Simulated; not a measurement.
# Ba_Sn in BaSnF6 (R-3), charge 0, part 2 of 2

How does the lattice of BaSnF6 (R-3) respond to Ba_Sn at charge 0, and which states lie at the filling edge? The model is a cell of 64 host atoms with 1 Sn taken out and 1 Ba put in.

Plane-wave PAW DFT, PBEsol and LDA; relaxation and single points of a defect supercell.

So far: Starting point; Relaxing the atoms, PBEsol.

## Step 3: Levels and charges at this geometry

Level of this step: plane-wave PAW DFT, PBEsol; single point of a neutral defect supercell on the structure relaxed with PBEsol.

Defect states can disperse in a cell of this size, so the energy is taken again at a 2×2×2 shifted mesh, on the relaxed structure. This run also reports how far each state near the gap is spread.

The sampling is now a 2×2×2 shifted mesh.

q0.point/input.yaml

```yaml
crystal:
  checkpoint: "../q0.relax.run"
  host: checkpoint
basis:
  ecutwfc: 420
  xc_grid: 2
hamiltonian:
  xc: pbesol
kpoints:
  mp_grid: { grid: [2, 2, 2], shift: [0.5, 0.5, 0.5] }
scf:
  occupations: { method: fermi_dirac, width: 0.01 }
  max_iter: 100
output:
  forces: true
  eigenvalues: true
  charged_corrections:
    epsilon: [2.44, 2.44, 2.55]
    static_epsilon: [10.54, 10.54, 10.08]
    defect_position: [0.75, 0.75, 0.75]
  eigenstates: { localisation: true }
  populations: true
  band_densities: [{ bands: [v1, v1] }, { bands: [c1, c1] }]
  write_density: true
  write_potential: true
  volumetric_format: npy
checkpoint:
  read: "../q0.relax.run"
  write: "../q0.point.run"
  compress: false
  write_wavefunctions: false
  write_every: 100000
```

Run with:

```
$ dft run input.yaml --threads 4 --pin off --max-ram 7536MiB --backend cpu --events-out ev --progress --plain --runs-dir out
```

Numbers of over 12 decimals in the logs are rounded to 6 here.

Output:

```text
[...]
crystal.checkpoint: the structure is that of <dir>, a `relax` run, at its step 5: its result, under pbesol at a charge of 0 e; 64 atoms read, 0 with a starting moment; crystal.structure_sha256 for this input is
[...]
Crystal: 64 atoms, lattice volume = 935.830 Å³
Basis set: ecut = 420 eV, 18341 PW (Γ), exchange–correlation on 144×144×144 points (8 copies of the dense FFT grid, shifted against one another)
Bands: 326, of which v1, the nominal top of the filled ones, is band 262 counted from 1 (261 counted from 0)
Symmetry: 1 space group operations
[...]
k-points: 4 of 8 (time reversal used)
[...]
Stability of the state it starts from, as read at its close in the unpolarized treatment: not read negative (Ritz values of 1 − χ₀K, real part plus size of imaginary part, from 1.1 to 1.1, by its mixing steps under no symmetry)
[...]
iter 1 solved again at ethr=3.35e-7 eV; its pass at ethr=3.10e-3 eV (dr2=1.76e-3 eV) is discarded
[...]
SCF iter  10: F=-132892.994267 eV  HF=-132892.994267 eV  |F-HF|=2.28e-8  |Δ(HF+E_count)|=   3.34e-8  Δρ=2.09e-6  dr2=3.43e-8  ethr=1.91e-11  ⟨swp⟩=6.5  Hψ=8121  notcnv=0
SCF 1 converged in 10 iterations: F = -132892.994267 eV  dr2 = 3.43e-8
[...]
SCF converged after 10 iterations
Free energy (F): -132892.994267 eV
[...]
Internal energy: -132892.994267 eV  (E = F + TS)
E sigma→0 (E₀):  -132892.994267 eV
Fermi energy:    3.805210 eV
[...]
--- Forces (eV/Å), atoms counted from 1 ---
  atom   1  Ba    -0.00469533     0.00199866     0.00678030
  atom   2  Sn     0.00097115    -0.00164489    -0.00220441
  [... 26 atoms left out ...]
  atom  29  F      0.00242230     0.00040772     0.00372534
  [... 13 atoms left out ...]
  atom  43  F      0.00241319    -0.00331111    -0.00375577
  [... 8 atoms left out ...]
  atom  52  F     -0.00006041     0.00076670    -0.00182554
  [... 5 atoms left out ...]
  atom  58  Ba     0.00118993     0.00278916     0.00188514
  atom  59  F      0.00497504     0.01518683     0.02377058
  atom  60  F     -0.01593168    -0.00038346     0.01899643
  atom  61  F     -0.00860585     0.01226019    -0.02270561
  atom  62  F      0.01496733    -0.00020812    -0.02095737
  atom  63  F     -0.00611689    -0.01515201    -0.01869499
  atom  64  F      0.00935974    -0.01570238     0.01993222
  max |Σ_I F_I| component: 5.38e-5 eV/Å
--- Band table (eV) ---
[...]
[... further k-points left out ...]
--- Löwdin populations: 64 sites ---
  site symbol       q [e]
     0     Ba      8.1896
     1     Sn     12.0636
  [... 26 atoms left out ...]
    28      F      7.5728
  [... 13 atoms left out ...]
    42      F      7.5727
  [... 8 atoms left out ...]
    51      F      7.5728
  [... 5 atoms left out ...]
    57     Ba      7.8824
    58      F      7.5845
    59      F      7.5859
    60      F      7.5854
    61      F      7.5844
    62      F      7.5856
    63      F      7.5856
  spilling = 0.005769 (of n_electrons = 524.000000)
--- Band densities, each state counted as filled ---
  window                                       electrons  max residual (eV)  cut levels
  bands: [v1, v1]                               2.000000             3.3e-9           1
  bands: [c1, c1]                               2.000000             1.8e-5           0
```

The job ended after 1.9 min (4 threads of Arm Neoverse V2, shared host; peak memory 5.1 GiB).

Under PBEsol at a 2×2×2 shifted mesh the largest force component on this structure is 0.02 eV/Å.

From eigenstates.tsv, first k-point; energies on the run's zero. The participation number counts the atoms that a state is spread over, of 64; bands count from 0.

```tsv
spin	band	energy (eV)	occupation	participation	largest share on	share
both	256	3.343	2.00	18.6	F60	0.11
both	257	3.343	2.00	18.5	F63	0.12
both	258	3.399	2.00	12.6	F60	0.12
both	259	3.419	2.00	12.4	F63	0.13
both	260	3.591	2.00	10.2	F60	0.16
both	261	3.591	2.00	10.2	F63	0.18
both	262	4.033	0.00	9.0	Ba58	0.15
both	263	9.200	0.00	44.4	Sn26	0.05
both	264	9.528	0.00	18.3	Sn26	0.13
both	265	9.530	0.00	18.7	Sn42	0.16
both	266	9.610	0.00	12.7	Sn2	0.21
```

Under PBEsol at the first k-point of a 2×2×2 shifted mesh, the highest filled state is spread over 10 of 64 atoms, and the lowest empty one, 0.44 eV above it, is spread over 9 of 64 atoms.

Valence electrons by atom (Löwdin), nearest atoms first, with the excess over far atoms of the same element, which can also hold differences between inequivalent host sites (the log counts sites from 0):

```tsv
atom	distance from the centre (Å)	electrons	excess
Ba58	0.01	7.882	-
F64	2.31	7.586	0.020
F60	2.31	7.586	0.020
F59	2.31	7.585	0.019
F63	2.31	7.586	0.020
F62	2.31	7.584	0.019
F61	2.32	7.585	0.020
F29	3.55	7.573	0.007
```

Smooth density of the highest filled band in the ac plane at fractional y = 0.750, through the centre, with atoms of Sn and F and Ba within 0.45 Å of it.

Ten steps, logarithmic in the rise over the least value, from '_' (0.00 Å⁻³) to '@' (0.40 Å⁻³), each cell a mean:
```
==::______________________________________________::==**
##--..________________....______________________::++%%@@
**--________________..::..______________....____--##@@@@
--..____________________....________..--====--__--**##**
__________________________________..--++++==--::..::--::
__________________________________..==++==::====::______
______________________________....__::----==++++--______
__..________________________::==++--__::==++++--..______
__....::________________..::++%%@@**..__::--::..________
____::..________________::==@@@@%%++..__________________
________________________..==##%%++::____________________
__________________________::----::______________________
________________________________________________________
____________________..::--..____________________________
____________________..==++::______________________....__
______________________....__________________________..__
____________________..::..______________________________
________________________________________________________
____....________________________________________________
____::..________________________________________________
__::--::______________________....______________________
..--==--________________________________________________
__......________________________________________________
..__________________________________________________....
```
Columns run along a (9.9 Å), rows up along c (9.9 Å). Atoms in or near the plane, at fractional coordinates: Sn at (0.25, 0.25), F at (0.42, 0.36), F at (0.08, 0.14), Sn at (0.25, 0.75), F at (0.42, 0.86), F at (0.08, 0.64), Sn at (0.75, 0.25), F at (0.92, 0.37), F at (0.58, 0.13), Ba at (0.75, 0.75), F at (0.95, 0.90), F at (0.55, 0.60).

Smooth density of the lowest empty band in the ac plane at fractional y = 0.750, through the centre, with atoms of Sn and F and Ba within 0.45 Å of it.

Ten steps, logarithmic in the rise over the least value, from '_' (0.00 Å⁻³) to '@' (0.52 Å⁻³), each cell a mean:
```
==--..______________________________________________::++
##==..__________________________________________::++**@@
**--..____________________________________....__==%%@@%%
..______________________________________::==++--::**##--
____________________________________....::++**++::::::..
__________________________________..--==::::++++--______
__________________________________..==**++--..--..______
______________________________--++--::++**==..__________
________________________..::==##@@**..::--::____________
________________________::++@@@@%%**..__________________
________________________::==##**::..____________________
________________________..::--::________________________
________________________________________________________
______________________....______________________________
______________________::--..____________________________
____________________________________________________..__
______________________..________________________________
________________________________________________________
________________________________________________________
____..__________________________________________________
__..::..______________________....______________________
__::--..________________________________________________
________________________________________________________
..____________________________________________________..
```
Columns run along a (9.9 Å), rows up along c (9.9 Å). Atoms in or near the plane, at fractional coordinates: Sn at (0.25, 0.25), F at (0.42, 0.36), F at (0.08, 0.14), Sn at (0.25, 0.75), F at (0.42, 0.86), F at (0.08, 0.64), Sn at (0.75, 0.25), F at (0.92, 0.37), F at (0.58, 0.13), Ba at (0.75, 0.75), F at (0.95, 0.90), F at (0.55, 0.60).

Electrostatic potential energy in the ac plane at fractional y = 0.750, through the centre, with atoms of Sn and F and Ba within 0.45 Å of it. With pseudopotentials it is smooth inside the atoms' cores, unlike the true potential.

Ten even steps from '0' (-31 eV) to '9' (13 eV), each cell a mean:
```
9999999999999999999999999977
4999999999976799999999999500
4999998888610399999887788200
8999875556511599998643367534
9998746864667999986200026899
9998569994689999974000016899
9988569974799999974000026899
9634645546899997786211268999
7101776678999930158656789999
8325998999999800059888999999
9989999999999942499999999999
9999999999999999999999999999
9999999999999999999999999999
9999999999977899999999999658
9999988888611599999888886104
9999875556511699998755565126
9998746864667999987468646789
9998569994689999985699946899
9998569974799999985699747999
9744645546899997456455468999
8202776678999982017766789999
9435998899999983148988999999
9999999999999999899999999999
9999999999999999999999999999
```
Columns run along a (9.9 Å; values clipped at the 3rd and 97th percentile), rows up along c (9.9 Å). Atoms in or near the plane, at fractional coordinates: Sn at (0.25, 0.25), F at (0.42, 0.36), F at (0.08, 0.14), Sn at (0.25, 0.75), F at (0.42, 0.86), F at (0.08, 0.64), Sn at (0.75, 0.25), F at (0.92, 0.37), F at (0.58, 0.13), Ba at (0.75, 0.75), F at (0.95, 0.90), F at (0.55, 0.60).

## Step 4: Single point on the relaxed structure, LDA

LDA on the same structure is run to see how far the result rests on the functional, though not on the errors that semilocal functionals share; the sampling changes too, to one point at (¼, ¼, ¼), so differences hold both changes. This run also reports how far each state near the gap is spread.

The sampling is now one point at (¼, ¼, ¼).

q0.lda/input.yaml, as its differences from q0.point/input.yaml of step 3:

```diff
@@ -7,5 +7,5 @@
 hamiltonian:
-  xc: pbesol
+  xc: lda
 kpoints:
-  mp_grid: { grid: [2, 2, 2], shift: [0.5, 0.5, 0.5] }
+  mp_grid: { grid: [1, 1, 1], shift: [0.25, 0.25, 0.25] }
 scf:
@@ -27,4 +27,3 @@
 checkpoint:
-  read: "../q0.relax.run"
-  write: "../q0.point.run"
+  write: "../q0.lda.run"
   compress: false
```

Output:

```text
[...]
Crystal: 64 atoms, lattice volume = 935.830 Å³
Basis set: ecut = 420 eV, 18341 PW (Γ), exchange–correlation on 144×144×144 points (8 copies of the dense FFT grid, shifted against one another)
Bands: 326, of which v1, the nominal top of the filled ones, is band 262 counted from 1 (261 counted from 0)
Symmetry: 1 space group operations
[...]
k-points: 1
[...]
SCF iter   1: F=—  HF=-131335.664553 eV  |F-HF|=—  |Δ(HF+E_count)|=         —  Δρ=2.46e-2  dr2=5.58e0  ethr=1.77e-3  ⟨swp⟩=6.0  Hψ=1395  notcnv=0  defer=52
[...]
SCF iter  16: F=-131333.758493 eV  HF=-131333.758493 eV  |F-HF|=2.27e-8  |Δ(HF+E_count)|=   2.24e-8  Δρ=1.90e-6  dr2=3.18e-8  ethr=1.91e-11  ⟨swp⟩=19.0  Hψ=3103  notcnv=0
SCF 1 converged in 16 iterations: F = -131333.758493 eV  dr2 = 3.18e-8
[...]
SCF converged after 16 iterations
Free energy (F): -131333.758493 eV
[...]
atom  61  F     -0.05199318    -0.01227570     0.00217231
  atom  62  F      0.01617659     0.04904823     0.00363543
  atom  63  F      0.03608048    -0.04082322     0.00610385
  atom  64  F      0.05242014     0.00792187    -0.00480051
  max |Σ_I F_I| component: 6.35e-5 eV/Å
--- Band table (eV) ---
[...]
--- Löwdin populations: 64 sites ---
  site symbol       q [e]
     0     Ba      8.1964
     1     Sn     12.0931
  [... 26 atoms left out ...]
    28      F      7.5647
  [... 13 atoms left out ...]
    42      F      7.5646
  [... 8 atoms left out ...]
    51      F      7.5647
  [... 5 atoms left out ...]
    57     Ba      7.8881
    58      F      7.5825
    59      F      7.5839
    60      F      7.5835
    61      F      7.5824
    62      F      7.5836
    63      F      7.5837
  spilling = 0.005926 (of n_electrons = 524.000000)
--- Band densities, each state counted as filled ---
  window                                       electrons  max residual (eV)  cut levels
  bands: [v1, v1]                               2.000000             2.6e-9           1
  bands: [c1, c1]                               2.000000             2.5e-5           0
[key lines of the parts left out:]
Fermi energy:    3.526194 eV
```

Wall time 32 s (4 threads); peak memory 1.8 GiB; 2 min of CPU time.

Under LDA at one point at (¼, ¼, ¼) the largest force component on this structure is 0.16 eV/Å, so it isn't at rest in these settings.

Under LDA at one point at (¼, ¼, ¼), the highest filled state is spread over 10 of 64 atoms, and the lowest empty one, 0.44 eV above it, is spread over 9 of 64 atoms.

Smooth density of the highest filled band in the ac plane at fractional y = 0.750, through the centre, with atoms of Sn and F and Ba within 0.45 Å of it.

Ten steps, logarithmic in the rise over the least value, from '_' (0.00 Å⁻³) to '@' (0.40 Å⁻³), each cell a mean:
```
==::______________________________________________::==**
##--..________________..________________________::++%%@@
**--________________..::..______________....____--##@@@@
--..____________________....________..--====--__--**##**
__________________________________..--++++==--::..::--::
__________________________________..==++==::====::______
______________________________....__::----==++++--______
__..________________________::==++--__::==++++--..______
__......________________..::++%%%%**..__::--::..________
____::..________________::==@@@@%%++..__________________
________________________..==##%%++::____________________
__________________________::----::______________________
________________________________________________________
____________________..::--..____________________________
____________________..==++::______________________....__
______________________....__________________________..__
____________________..::..______________________________
________________________________________________________
____....________________________________________________
____::..________________________________________________
__::--::______________________....______________________
..--==--________________________..______________________
__......________________________________________________
..__________________________________________________....
```
Columns run along a (9.9 Å), rows up along c (9.9 Å). Atoms in or near the plane, at fractional coordinates: Sn at (0.25, 0.25), F at (0.42, 0.36), F at (0.08, 0.14), Sn at (0.25, 0.75), F at (0.42, 0.86), F at (0.08, 0.64), Sn at (0.75, 0.25), F at (0.92, 0.37), F at (0.58, 0.13), Ba at (0.75, 0.75), F at (0.95, 0.90), F at (0.55, 0.60).

## Step 5: Summary of results

| Item | Value |
| --- | --- |
| charge | 0 |
| total moment | none, the run has no spin polarisation |
| energy gained in the first finished relaxation of this state as set up | 5.45 eV, from the randomly displaced start |
| largest displacement from the ideal sites (PBEsol) | 0.43 Å |
| neighbours of Ba58 (PBEsol) | F 2.31, F 2.31, F 2.31, F 2.31, F 2.31, F 2.31 Å |
| move of Ba58 off its site | 0.01 Å |
| highest filled state at the first k-point (PBEsol, 2×2×2 shifted mesh) | spread over 10 of 64 atoms |
| lowest empty state at the first k-point (PBEsol, 2×2×2 shifted mesh) | 0.44 eV above it, spread over 9 of 64 atoms |
| highest filled state at the first k-point (LDA, one point at (¼, ¼, ¼)) | spread over 10 of 64 atoms |
| lowest empty state at the first k-point (LDA, one point at (¼, ¼, ¼)) | 0.44 eV above it, spread over 9 of 64 atoms |

In words: At charge 0 the cell relaxes by 5.45 eV from its start (a figure that depends in part on that start) in its first finished relaxation; after the last one (PBEsol) atoms stand up to 0.43 Å from the ideal sites; at the first k-point (PBEsol, 2×2×2 shifted mesh) the highest filled state is spread over 10 of 64 atoms and the lowest empty one lies 0.44 eV above it. place-levels (PBEsol) holds charge 0 at 0 μB (lowest) and 2 μB (0.04 eV over the lowest), and puts (0/−1) at 0.85 eV above the valence top, with a gap of 5.25 eV. The energy fell by 5.454 eV from the randomly displaced start; against the sites as typed, F59 ends farthest off, by 0.43 Å, once the mean shift is taken out. What this leaves open (PBEsol results): PBEsol makes the gap too small and tends to spread out bound carriers; spin–orbit coupling, which can matter with heavy atoms, is left out.

[Logs are printed without paths, hosts, clocks, repeated set-up lines and the standing remarks that a program may print on its own settings, such as how far it seeks lower states.]

[Hosts, paths, dates, database ids (printed as entryN), source tags and the programs' standing remarks are cut or masked in the printed files.]

[A defect's name tells the site on which it was built; relaxed atoms can leave that site.]

[For some hosts the program warned that the k-mesh of the response run may be too coarse for force constants and the static dielectric constant; such warnings are not shown here.]
